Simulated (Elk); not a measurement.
# Cost against accuracy in the optics of MgI2

How far do the settings move the optical read-outs of MgI2? The cell comes from an older database entry, whose edges can differ from later determinations, mostly by under a per cent.

Calculated with Elk 11.2.3 (patched build); DFT, LDA, all-electron APW+lo, Dirac cores, scalar-relativistic bands, independent-particle optical response without local fields.

The database entry behind the starting cell has ideal inner coordinates that were not refined, so it need not match the best structure at ambient conditions.

### Step 1. The starting structure

Symmetry: P-3m1, No. 164, trigonal system. Conventional cell: a = 4.140 Å, b = 4.140 Å, c = 6.880 Å, α = 90.00°, β = 90.00°, γ = 120.00°. Nearest to I lie 3 Mg at 2.94 Å. Nearest to Mg lie 6 I at 2.94 Å. Farther neighbours and most contacts between anions are not listed.

### Step 2. Ground state

First the ground state: is it a metal or has it a gap?

This step: DFT, LDA, all-electron APW+lo, Dirac cores, scalar-relativistic bands, ground state (Elk 11.2.3 (patched build)).

elk.in

```
tasks
  0
  120

xctype
  3

nempty
  9

lorbcnd
  .true.

rgkmax
  7.0

swidth
  0.0018375

maxscl
  100

epsengy
  1e-05

sppath
  './'

avec
  7.823466155986 0.000000000000 0.000000000000
  -3.911733077993 6.775320436732 0.000000000000
  0.000000000000 0.000000000000 13.001315737425

atoms
  2
  'I.in'
  2
  0.666666666667 0.333333333333 0.750000000000   0.000 0.000 0.000
  0.333333333333 0.666666666667 0.250000000000   0.000 0.000 0.000
  'Mg.in'
  1
  0.000000000000 0.000000000000 0.000000000000   0.000 0.000 0.000

ngridk
  9 9 4
```

On the command line:

```
> OMP_NUM_THREADS=4 elk
```

Numbers of over 12 decimals in the logs are rounded to 6 here.

The program printed:

```text
┌─────────────────────────┐
│ Elk code version 11.2.3 │
└─────────────────────────┘

All units are atomic (Hartree, Bohr, etc.)

┌─────────────────────────────────────────────────┐
│ Ground-state run starting from atomic densities │
└─────────────────────────────────────────────────┘

Lattice vectors :
   7.823466156       0.000000000       0.000000000
  -3.911733078       6.775320437       0.000000000
   0.000000000       0.000000000       13.00131574

Reciprocal lattice vectors :
  0.8031204049      0.4636817820      -0.000000000
[...]
muffin-tins (core leakage)
  species : 1 (I)
[...]
atom 2                    :    50.96754197     (  0.1984135932E-03)
  species : 2 (Mg)
   atom 1                    :    10.39486454     ( -0.1573064652E-05)
 total in muffin-tins        :    112.3299485
 total calculated charge     :    117.9995251
 total charge                :    118.0000000
 error                       :   0.4748516491E-03

┌──────────────────────────────┐
│ Self-consistent loop stopped │
└──────────────────────────────┘

Warning : core states of species 1 leak from the muffin-tin :   0.1984135932E-03

Wrote STATE.OUT
[key lines of the parts left out:]
total energy                :     -14426.224950555
```

Wall time 14 s (4 threads of Arm Neoverse V2, shared host); peak memory 0.11 GiB.

This step gave:

| Item | Value |
| --- | --- |
| total energy | -14426 Ha |
| Fermi energy | 3.053 eV |
| DOS at the Fermi level | 2.00e-9 states/eV/cell |
| gap on the k-mesh | 3.320 eV |
| direct gap on the mesh | 3.367 eV |

There is a gap, 3.32 eV on this mesh (points off the mesh can give less), so no carriers' term is needed.

### Step 3. Independent particles

With the density converged, the vertical transitions are summed over the zone.

This step: DFT, LDA, all-electron APW+lo, Dirac cores, scalar-relativistic bands, independent-particle optical response without local fields (Elk 11.2.3 (patched build)).

elk.in, as its differences from that of step 2:

```diff
@@ -1,4 +1,7 @@
 tasks
-  0
-  120
+  121
+
+optcomp
+  1 1
+  3 3
 
@@ -17,9 +20,7 @@
 swidth
-  0.0018375
+  0.0055124
 
-maxscl
-  100
-
-epsengy
-  1e-05
+wplot
+  400 100 0
+  0.0 0.58799
```

On the command line:

```
> OMP_NUM_THREADS=4 elk
```

The program printed:

```text
┌─────────────────────────────────┐
│ Elk code version 11.2.3 started │
└─────────────────────────────────┘

┌────────────────────┐
│ Current task : 121 │
└────────────────────┘

Info(dielectric):
 dielectric tensor written to EPSILON_ij.OUT
 optical conductivity written to SIGMA_ij.OUT
 for components
  i = 1, j = 1
  i = 3, j = 3

┌──────────────────┐
│ Elk code stopped │
└──────────────────┘
```

Elapsed: 1.3 s, on 4 threads; peak memory 0.03 GiB.

Read-outs, printed or worked out from the files:

| Property | Result |
| --- | --- |
| electronic dielectric constant ε∞, mean over x, y and z (by symmetry where fewer were run) | 5.123 |

Sum at mesh points, not converged in k; values under the direct gap are tails of Lorentzian lines. The Im ε by photon energy; read off at these points:

```tsv
photon energy (eV)	E ∥ x	E ∥ z
0.00	0	0
0.50	0.0175	0.0164
1.00	0.0370	0.0345
1.50	0.0611	0.0569
2.00	0.0947	0.0878
2.50	0.150	0.138
3.00	0.280	0.252
3.50	0.681	0.641
4.00	2.15	2.43
4.50	5.30	4.38
5.00	8.06	4.63
5.40	8.62	5.62
5.50	8.46	6.25
6.00	8.03	11.9
6.50	8.62	10.1
7.00	9.08	8.15
7.08	9.31	8.04
7.50	7.62	9.10
8.00	5.43	5.63
8.50	3.95	3.82
9.00	2.89	2.53
9.50	2.53	2.31
10.00	2.21	2.02
10.50	1.74	1.39
11.00	1.46	1.47
11.50	1.19	1.26
12.00	0.988	1.07
12.50	0.840	0.883
13.00	0.839	0.864
13.50	0.608	0.718
14.00	0.537	0.673
14.50	0.493	0.572
15.00	0.600	0.576
15.50	0.493	0.439
```

The Im ε (E ∥ x) has its highest peak at 7.08 eV. 

### Step 4. RPA with local fields

Local fields let the induced charge screen the field inside the cell, which as a rule lowers ε, most along directions where the density is uneven.

This step: DFT, LDA, all-electron APW+lo, Dirac cores, scalar-relativistic bands, RPA, optical limit (Elk 11.2.3 (patched build)).

elk.in, as its differences from that of step 3:

```diff
@@ -1,3 +1,9 @@
 tasks
-  121
+  320
+
+fxctype
+  1
+
+gmaxrf
+  2.0
```

On the command line:

```
> OMP_NUM_THREADS=4 elk
```

The program printed:

```text
┌─────────────────────────────────┐
│ Elk code version 11.2.3 started │
└─────────────────────────────────┘

┌────────────────────┐
│ Current task : 320 │
└────────────────────┘

Info(tddftlr):
 Dielectric tensor written to EPSILON_TDDFT_ij.OUT
 Inverse written to EPSINV_TDDFT_ij.OUT
 Macroscopic part written to EPSM_TDDFT_ij.OUT
 for components
  i = 1, j = 1
  i = 3, j = 3

 Faraday angle parameters Δδ and Δβ written to FARADAY.OUT
 MOKE Kerr angle written to KERR_TDDFT.OUT
 Magnetic linear dichroism (MLD) spectrum written to MLD.OUT

 Note that the q-vector is zero and therefore the head of the
 tensor is a 3 × 3 matrix and the wings are 3 × ngrf matrices

┌──────────────────┐
│ Elk code stopped │
└──────────────────┘
```

Wall time 5.8 min (4 threads); peak memory 0.11 GiB; 22 min of CPU time.

This step gave:

* electronic dielectric constant ε∞, mean over x, y and z (by symmetry where fewer were run): 4.193

The runs together, line E ∥ x. The Im ε, E ∥ x by photon energy; read off at these points:

```tsv
photon energy (eV)	base run	RPA with local fields
0.00	0	-
0.50	0.0175	0.0132
1.00	0.0370	0.0279
1.50	0.0611	0.0461
2.00	0.0947	0.0716
2.50	0.150	0.114
3.00	0.280	0.219
3.50	0.681	0.555
4.00	2.15	1.74
4.50	5.30	3.74
5.00	8.06	5.74
5.40	8.62	6.47
5.50	8.46	6.53
6.00	8.03	6.12
6.50	8.62	6.00
7.00	9.08	5.75
7.08	9.31	6.15
7.50	7.62	5.55
8.00	5.43	5.04
8.50	3.95	3.62
9.00	2.89	2.70
9.50	2.53	2.41
10.00	2.21	2.12
10.50	1.74	1.85
11.00	1.46	1.67
11.50	1.19	1.48
12.00	0.988	1.25
12.50	0.840	1.01
13.00	0.839	1.00
13.50	0.608	0.754
14.00	0.537	0.620
14.50	0.493	0.481
15.00	0.600	0.587
15.50	0.493	0.540
```

ε∞ goes from 5.12 to 4.19, at 23 times the base run's time with the bands' step included (this step alone took 5.8 min, against 1.3 s).

### Step 5. Bootstrap kernel

The bootstrap kernel takes its long-range strength from the dielectric function itself, with no typed parameter.

This step: DFT, LDA, all-electron APW+lo, Dirac cores, scalar-relativistic bands, linear-response TDDFT with the bootstrap kernel, optical limit (Elk 11.2.3 (patched build)).

elk.in, as its differences from that of step 4:

```diff
@@ -4,3 +4,3 @@
 fxctype
-  1
+  210
```

On the command line:

```
> OMP_NUM_THREADS=4 elk
```

The program printed:

```text
┌─────────────────────────────────┐
│ Elk code version 11.2.3 started │
└─────────────────────────────────┘

┌────────────────────┐
│ Current task : 320 │
└────────────────────┘
Info(tddftlr): done 10 bootstrap iterations
 head of matrix v⁻¹⸍² f_xc v⁻¹⸍² :   0.1604669658
  multiplied by -4π gives α :   -2.016487363

Info(tddftlr):
 Dielectric tensor written to EPSILON_TDDFT_ij.OUT
 Inverse written to EPSINV_TDDFT_ij.OUT
 Macroscopic part written to EPSM_TDDFT_ij.OUT
 for components
  i = 1, j = 1
  i = 3, j = 3

 Faraday angle parameters Δδ and Δβ written to FARADAY.OUT
 MOKE Kerr angle written to KERR_TDDFT.OUT
 Magnetic linear dichroism (MLD) spectrum written to MLD.OUT

 Note that the q-vector is zero and therefore the head of the
 tensor is a 3 × 3 matrix and the wings are 3 × ngrf matrices

┌──────────────────┐
│ Elk code stopped │
└──────────────────┘
```

It took 5.8 min on 4 threads; peak memory 0.12 GiB.

Read-outs, printed or worked out from the files:

* electronic dielectric constant ε∞, mean over x, y and z (by symmetry where fewer were run): 4.680

The runs together, line E ∥ x. Table of Im ε, E ∥ x by photon energy; read off at these points:

```tsv
photon energy (eV)	RPA with local fields	bootstrap kernel
0.50	0.0132	0.0178
1.00	0.0279	0.0379
1.50	0.0461	0.0634
2.00	0.0716	0.100
2.50	0.114	0.165
3.00	0.219	0.336
3.50	0.555	0.905
4.00	1.74	3.08
4.50	3.74	6.96
5.00	5.74	8.42
5.50	6.53	7.95
6.00	6.12	6.67
6.50	6.00	6.01
7.00	5.75	5.77
7.12	6.20	5.86
7.50	5.55	5.00
8.00	5.04	4.23
8.50	3.62	3.10
9.00	2.70	2.33
9.50	2.41	2.12
10.00	2.12	1.89
10.50	1.85	1.66
11.00	1.67	1.51
11.50	1.48	1.33
12.00	1.25	1.13
12.50	1.01	0.924
13.00	1.00	0.932
13.50	0.754	0.697
14.00	0.620	0.582
14.50	0.481	0.462
15.00	0.587	0.574
15.50	0.540	0.529
```

Against “RPA with local fields”: ε∞ goes from 4.19 to 4.68, at about the same cost with the bands' step included (this step alone took 5.8 min, against 5.8 min).

### Step 6. Ground state with PBE

The potential changes, so the ground state is converged anew from the last density.

This step: DFT, PBE, all-electron APW+lo, Dirac cores, scalar-relativistic bands, ground state (Elk 11.2.3 (patched build)).

elk.in, as its differences from that of step 5:

```diff
@@ -1,16 +1,7 @@
 tasks
-  320
-
-fxctype
-  210
-
-gmaxrf
-  2.0
-
-optcomp
-  1 1
-  3 3
+  1
+  120
 
 xctype
-  3
+  20
 
@@ -26,7 +17,9 @@
 swidth
-  0.0055124
+  0.0018375
 
-wplot
-  400 100 0
-  0.0 0.58799
+maxscl
+  100
+
+epsengy
+  1e-05
```

On the command line:

```
> OMP_NUM_THREADS=4 elk
```

The program printed:

```text
 -373.44016370397
 correlation                 :     -6.178568
 electron entropic           :    -0.41549681491757E-11
 total energy                :     -14434.989446346

Density of states at Fermi energy :   0.5439868433E-07
 (states/Hartree/unit cell)

Estimated indirect band gap :   0.1220710828
 from k-point 1 to k-point 18
Estimated direct band gap   :   0.1238018218
 at k-point 1

Charges :
 core                        :    74.00000000
 valence                     :    44.00000000
 interstitial                :    5.670003452
[...]
muffin-tins (core leakage)
  species : 1 (I)
[...]
atom 2                    :    50.97576854     (  0.2008860825E-03)
  species : 2 (Mg)
   atom 1                    :    10.38273072     ( -0.9828258518E-07)
 total in muffin-tins        :    112.3342678
 total calculated charge     :    117.9995152
 total charge                :    118.0000000
 error                       :   0.4847767706E-03

┌──────────────────────────────┐
│ Self-consistent loop stopped │
└──────────────────────────────┘

Warning : core states of species 1 leak from the muffin-tin :   0.2008860825E-03

Wrote STATE.OUT
[key lines of the parts left out:]
total energy                :     -14438.579659055
```

Elapsed: 18 s, on 4 threads; peak memory 0.12 GiB; 61 s of CPU time.

This step gave:

* total energy: -14439 Ha
* Fermi energy: 3.315 eV
* gap on the k-mesh: 3.482 eV
* direct gap on the mesh: 3.646 eV

With PBE the gap on the mesh is 3.48 eV, against 3.32 eV in the first ground state.

### Step 7. Functional PBE

Another local or semilocal functional on the same cell shows how much of the result is the choice of functional.

This step: DFT, PBE, all-electron APW+lo, Dirac cores, scalar-relativistic bands, independent-particle optical response without local fields (Elk 11.2.3 (patched build)).

elk.in, as its differences from that of step 6:

```diff
@@ -1,4 +1,7 @@
 tasks
-  1
-  120
+  121
+
+optcomp
+  1 1
+  3 3
 
@@ -17,9 +20,7 @@
 swidth
-  0.0018375
+  0.0055124
 
-maxscl
-  100
-
-epsengy
-  1e-05
+wplot
+  400 100 0
+  0.0 0.58799
```

On the command line:

```
> OMP_NUM_THREADS=4 elk
```

The program printed:

```text
┌─────────────────────────────────┐
│ Elk code version 11.2.3 started │
└─────────────────────────────────┘

Info(readinput): the functional depends on the density's gradient
 muffin-tin radial points multiplied by    2.00000
 (not where nrmtscf is given)

┌────────────────────┐
│ Current task : 121 │
└────────────────────┘

Info(dielectric):
 dielectric tensor written to EPSILON_ij.OUT
 optical conductivity written to SIGMA_ij.OUT
 for components
  i = 1, j = 1
  i = 3, j = 3

┌──────────────────┐
│ Elk code stopped │
└──────────────────┘
```

It took 1.4 s on 4 threads; peak memory 0.05 GiB; 5.6 s of CPU time.

Read-outs, printed or worked out from the files:

* electronic dielectric constant ε∞, mean over x, y and z (by symmetry where fewer were run): 4.923

The runs together, line E ∥ x. Table of Im ε, E ∥ x by photon energy; read off at these points:

```tsv
photon energy (eV)	base run	functional PBE
0.00	0	0
0.50	0.0175	0.0154
1.00	0.0370	0.0324
1.50	0.0611	0.0530
2.00	0.0947	0.0806
2.50	0.150	0.123
3.00	0.280	0.200
3.50	0.681	0.486
4.00	2.15	1.16
4.50	5.30	3.35
5.00	8.06	7.07
5.40	8.62	7.45
5.50	8.46	8.08
6.00	8.03	7.34
6.50	8.62	8.77
7.00	9.08	8.38
7.08	9.31	8.72
7.20	8.52	9.31
7.50	7.62	7.87
8.00	5.43	6.17
8.50	3.95	4.04
9.00	2.89	2.85
9.50	2.53	2.58
10.00	2.21	2.31
10.50	1.74	1.80
11.00	1.46	1.52
11.50	1.19	1.30
12.00	0.988	1.04
12.50	0.840	0.922
13.00	0.839	0.870
13.50	0.608	0.646
14.00	0.537	0.580
14.50	0.493	0.506
15.00	0.600	0.619
15.50	0.493	0.493
```

ε∞ goes from 5.12 to 4.92, at 1.3 times the base run's time with the bands' step included (this step alone took 1.4 s, against 1.3 s).

### Step 8. Ground state with TB-mBJ

This step: DFT, mBJ, all-electron APW+lo, Dirac cores, scalar-relativistic bands, ground state (Elk 11.2.3 (patched build)).

elk.in, as its differences from that of step 7:

```diff
@@ -1,10 +1,10 @@
 tasks
-  121
-
-optcomp
-  1 1
-  3 3
+  1
+  120
 
 xctype
-  20
+  100 208 12
+
+metagga
+  .true.
 
@@ -20,7 +20,9 @@
 swidth
-  0.0055124
+  0.0018375
 
-wplot
-  400 100 0
-  0.0 0.58799
+maxscl
+  100
+
+epsengy
+  1e-05
```

On the command line:

```
> OMP_NUM_THREADS=4 elk
```

The program printed:

```text
 energy                :     -14049.774920933

Density of states at Fermi energy :   0.5440504951E-07
 (states/Hartree/unit cell)

Estimated indirect band gap :   0.1282863095
 from k-point 1 to k-point 18
Estimated direct band gap   :   0.1343586066
 at k-point 1

Charges :
 core                        :    74.00000000
 valence                     :    44.00000000
 interstitial                :    5.664111449
 muffin-tins (core leakage)
  species : 1 (I)
   atom 1                    :    50.97700015     (  0.2011946269E-03)
[...]
muffin-tins (core leakage)
  species : 1 (I)
[...]
atom 2                    :    51.07141012     (  0.1934552709E-03)
  species : 2 (Mg)
   atom 1                    :    10.30616632     ( -0.1155613116E-07)
 total in muffin-tins        :    112.4489866
 total calculated charge     :    117.9995002
 total charge                :    118.0000000
 error                       :   0.4998048897E-03

Tran-Blaha '09 constant c :    1.232172364

┌──────────────────────────────┐
│ Self-consistent loop stopped │
└──────────────────────────────┘

Warning : core states of species 1 leak from the muffin-tin :   0.1934552709E-03

Wrote STATE.OUT
[key lines of the parts left out:]
total energy                :     -14058.379659349
```

Wall time 71 s (4 threads); peak memory 0.28 GiB; 4.2 min of CPU time.

Numbers from this step:

* Fermi energy: 3.281 eV
* gap on the k-mesh: 4.501 eV
* direct gap on the mesh: 4.935 eV

With TB-mBJ the gap on the mesh is 4.50 eV, against 3.32 eV in the first ground state.

### Step 9. Functional TB-mBJ

The TB-mBJ potential is a meta-GGA potential fitted to gaps; it has no energy functional, so it serves for bands and spectra only.

This step: DFT, mBJ, all-electron APW+lo, Dirac cores, scalar-relativistic bands, independent-particle optical response without local fields (Elk 11.2.3 (patched build)).

elk.in, as its differences from that of step 8:

```diff
@@ -1,4 +1,7 @@
 tasks
-  1
-  120
+  121
+
+optcomp
+  1 1
+  3 3
 
@@ -20,9 +23,7 @@
 swidth
-  0.0018375
+  0.0055124
 
-maxscl
-  100
-
-epsengy
-  1e-05
+wplot
+  400 100 0
+  0.0 0.58799
```

On the command line:

```
> OMP_NUM_THREADS=4 elk
```

The program printed:

```text
┌─────────────────────────────────┐
│ Elk code version 11.2.3 started │
└─────────────────────────────────┘

Info(readinput): parameters set by metagga option
 lmaxi : 2
 gmaxvr :    16.00000000
 nrmtscf :    3.000000000
 msmgmt : 4
 epspot :    1000000.000
 epsengy :   0.1000000000E-05
 rminall :   0.1000000000E-04

┌────────────────────┐
│ Current task : 121 │
└────────────────────┘

Info(dielectric):
 dielectric tensor written to EPSILON_ij.OUT
 optical conductivity written to SIGMA_ij.OUT
 for components
  i = 1, j = 1
  i = 3, j = 3

┌──────────────────┐
│ Elk code stopped │
└──────────────────┘
```

The job ended after 1.6 s (4 threads; peak memory 0.08 GiB; 6 s of CPU time).

This step gave:

```
electronic dielectric constant ε∞, mean over x, y and z (by symmetry where fewer were run) : 4.106
```

TB-mBJ gaps from this build of Elk lie 0.1 to 0.25 eV off published all-electron values in test cases.

The runs together, line E ∥ x. Table of Im ε, E ∥ x by photon energy; read off at these points:

```tsv
photon energy (eV)	base run	functional TB-mBJ
0.00	0	0
0.50	0.0175	0.00862
1.00	0.0370	0.0178
1.50	0.0611	0.0283
2.00	0.0947	0.0409
2.50	0.150	0.0572
3.00	0.280	0.0798
3.50	0.681	0.114
4.00	2.15	0.173
4.50	5.30	0.305
5.00	8.06	0.878
5.40	8.62	2.35
5.50	8.46	3.03
6.00	8.03	6.74
6.50	8.62	7.60
7.00	9.08	7.61
7.08	9.31	7.97
7.32	7.96	9.58
7.50	7.62	8.94
8.00	5.43	8.44
8.50	3.95	6.63
9.00	2.89	4.40
9.50	2.53	3.12
10.00	2.21	2.81
10.50	1.74	2.48
11.00	1.46	2.03
11.50	1.19	1.67
12.00	0.988	1.32
12.50	0.840	1.09
13.00	0.839	0.994
13.50	0.608	0.947
14.00	0.537	0.667
14.50	0.493	0.650
15.00	0.600	0.557
15.50	0.493	0.547
```

ε∞ goes from 5.12 to 4.11, at 4.8 times the base run's time with the bands' step included (this step alone took 1.6 s, against 1.3 s).

### Step 10. RPA with local fields, TB-mBJ

The induced potential is part of this response.

This step: DFT, mBJ, all-electron APW+lo, Dirac cores, scalar-relativistic bands, RPA, optical limit (Elk 11.2.3 (patched build)).

elk.in, as its differences from that of step 9:

```diff
@@ -1,3 +1,9 @@
 tasks
-  121
+  320
+
+fxctype
+  1
+
+gmaxrf
+  2.0
```

On the command line:

```
> OMP_NUM_THREADS=4 elk
```

The program printed:

```text
┌─────────────────────────────────┐
│ Elk code version 11.2.3 started │
└─────────────────────────────────┘

Info(readinput): parameters set by metagga option
 lmaxi : 2
 gmaxvr :    16.00000000
 nrmtscf :    3.000000000
 msmgmt : 4
 epspot :    1000000.000
 epsengy :   0.1000000000E-05
 rminall :   0.1000000000E-04

┌────────────────────┐
│ Current task : 320 │
└────────────────────┘

Info(tddftlr):
 Dielectric tensor written to EPSILON_TDDFT_ij.OUT
 Inverse written to EPSINV_TDDFT_ij.OUT
 Macroscopic part written to EPSM_TDDFT_ij.OUT
 for components
  i = 1, j = 1
  i = 3, j = 3

 Faraday angle parameters Δδ and Δβ written to FARADAY.OUT
 MOKE Kerr angle written to KERR_TDDFT.OUT
 Magnetic linear dichroism (MLD) spectrum written to MLD.OUT

 Note that the q-vector is zero and therefore the head of the
 tensor is a 3 × 3 matrix and the wings are 3 × ngrf matrices

┌──────────────────┐
│ Elk code stopped │
└──────────────────┘
```

The job ended after 8.7 min (4 threads; peak memory 0.21 GiB; 34 min of CPU time).

This step gave:

- electronic dielectric constant ε∞, mean over x, y and z (by symmetry where fewer were run): 3.310

TB-mBJ gaps from this build of Elk lie 0.1 to 0.25 eV off published all-electron values in test cases.

The runs together, line E ∥ x. Table of Im ε, E ∥ x by photon energy; read off at these points:

```tsv
photon energy (eV)	functional TB-mBJ	RPA with local fields, TB-mBJ
0.00	0	-
0.50	0.00862	0.00600
1.00	0.0178	0.0124
1.50	0.0283	0.0196
2.00	0.0409	0.0283
2.50	0.0572	0.0394
3.00	0.0798	0.0548
3.50	0.114	0.0780
4.00	0.173	0.118
4.50	0.305	0.210
5.00	0.878	0.641
5.50	3.03	1.98
6.00	6.74	4.23
6.50	7.60	5.28
7.00	7.61	4.99
7.32	9.58	5.92
7.36	9.56	5.93
7.50	8.94	5.58
8.00	8.44	5.27
8.50	6.63	4.48
9.00	4.40	4.00
9.50	3.12	3.00
10.00	2.81	2.47
10.50	2.48	2.28
11.00	2.03	2.08
11.50	1.67	1.91
12.00	1.32	1.7
12.50	1.09	1.37
13.00	0.994	1.21
13.50	0.947	1.31
14.00	0.667	0.907
14.50	0.650	0.830
15.00	0.557	0.697
15.50	0.547	0.757
```

Against “functional TB-mBJ”: ε∞ goes from 4.11 to 3.31, at 8.1 times that run's time with the bands' step included (this step alone took 8.7 min, against 1.6 s).

[end of part 1 of 2]

[Machine, clock and banner lines and Python warnings are left out of the logs.]

[Logs are printed without paths, hosts, clocks, repeated set-up lines and the standing remarks that a program may print on its own settings, such as how far it seeks lower states.]

[Hosts, paths, dates, database ids (printed as entryN), source tags and the programs' standing remarks are cut or masked in the printed files.]
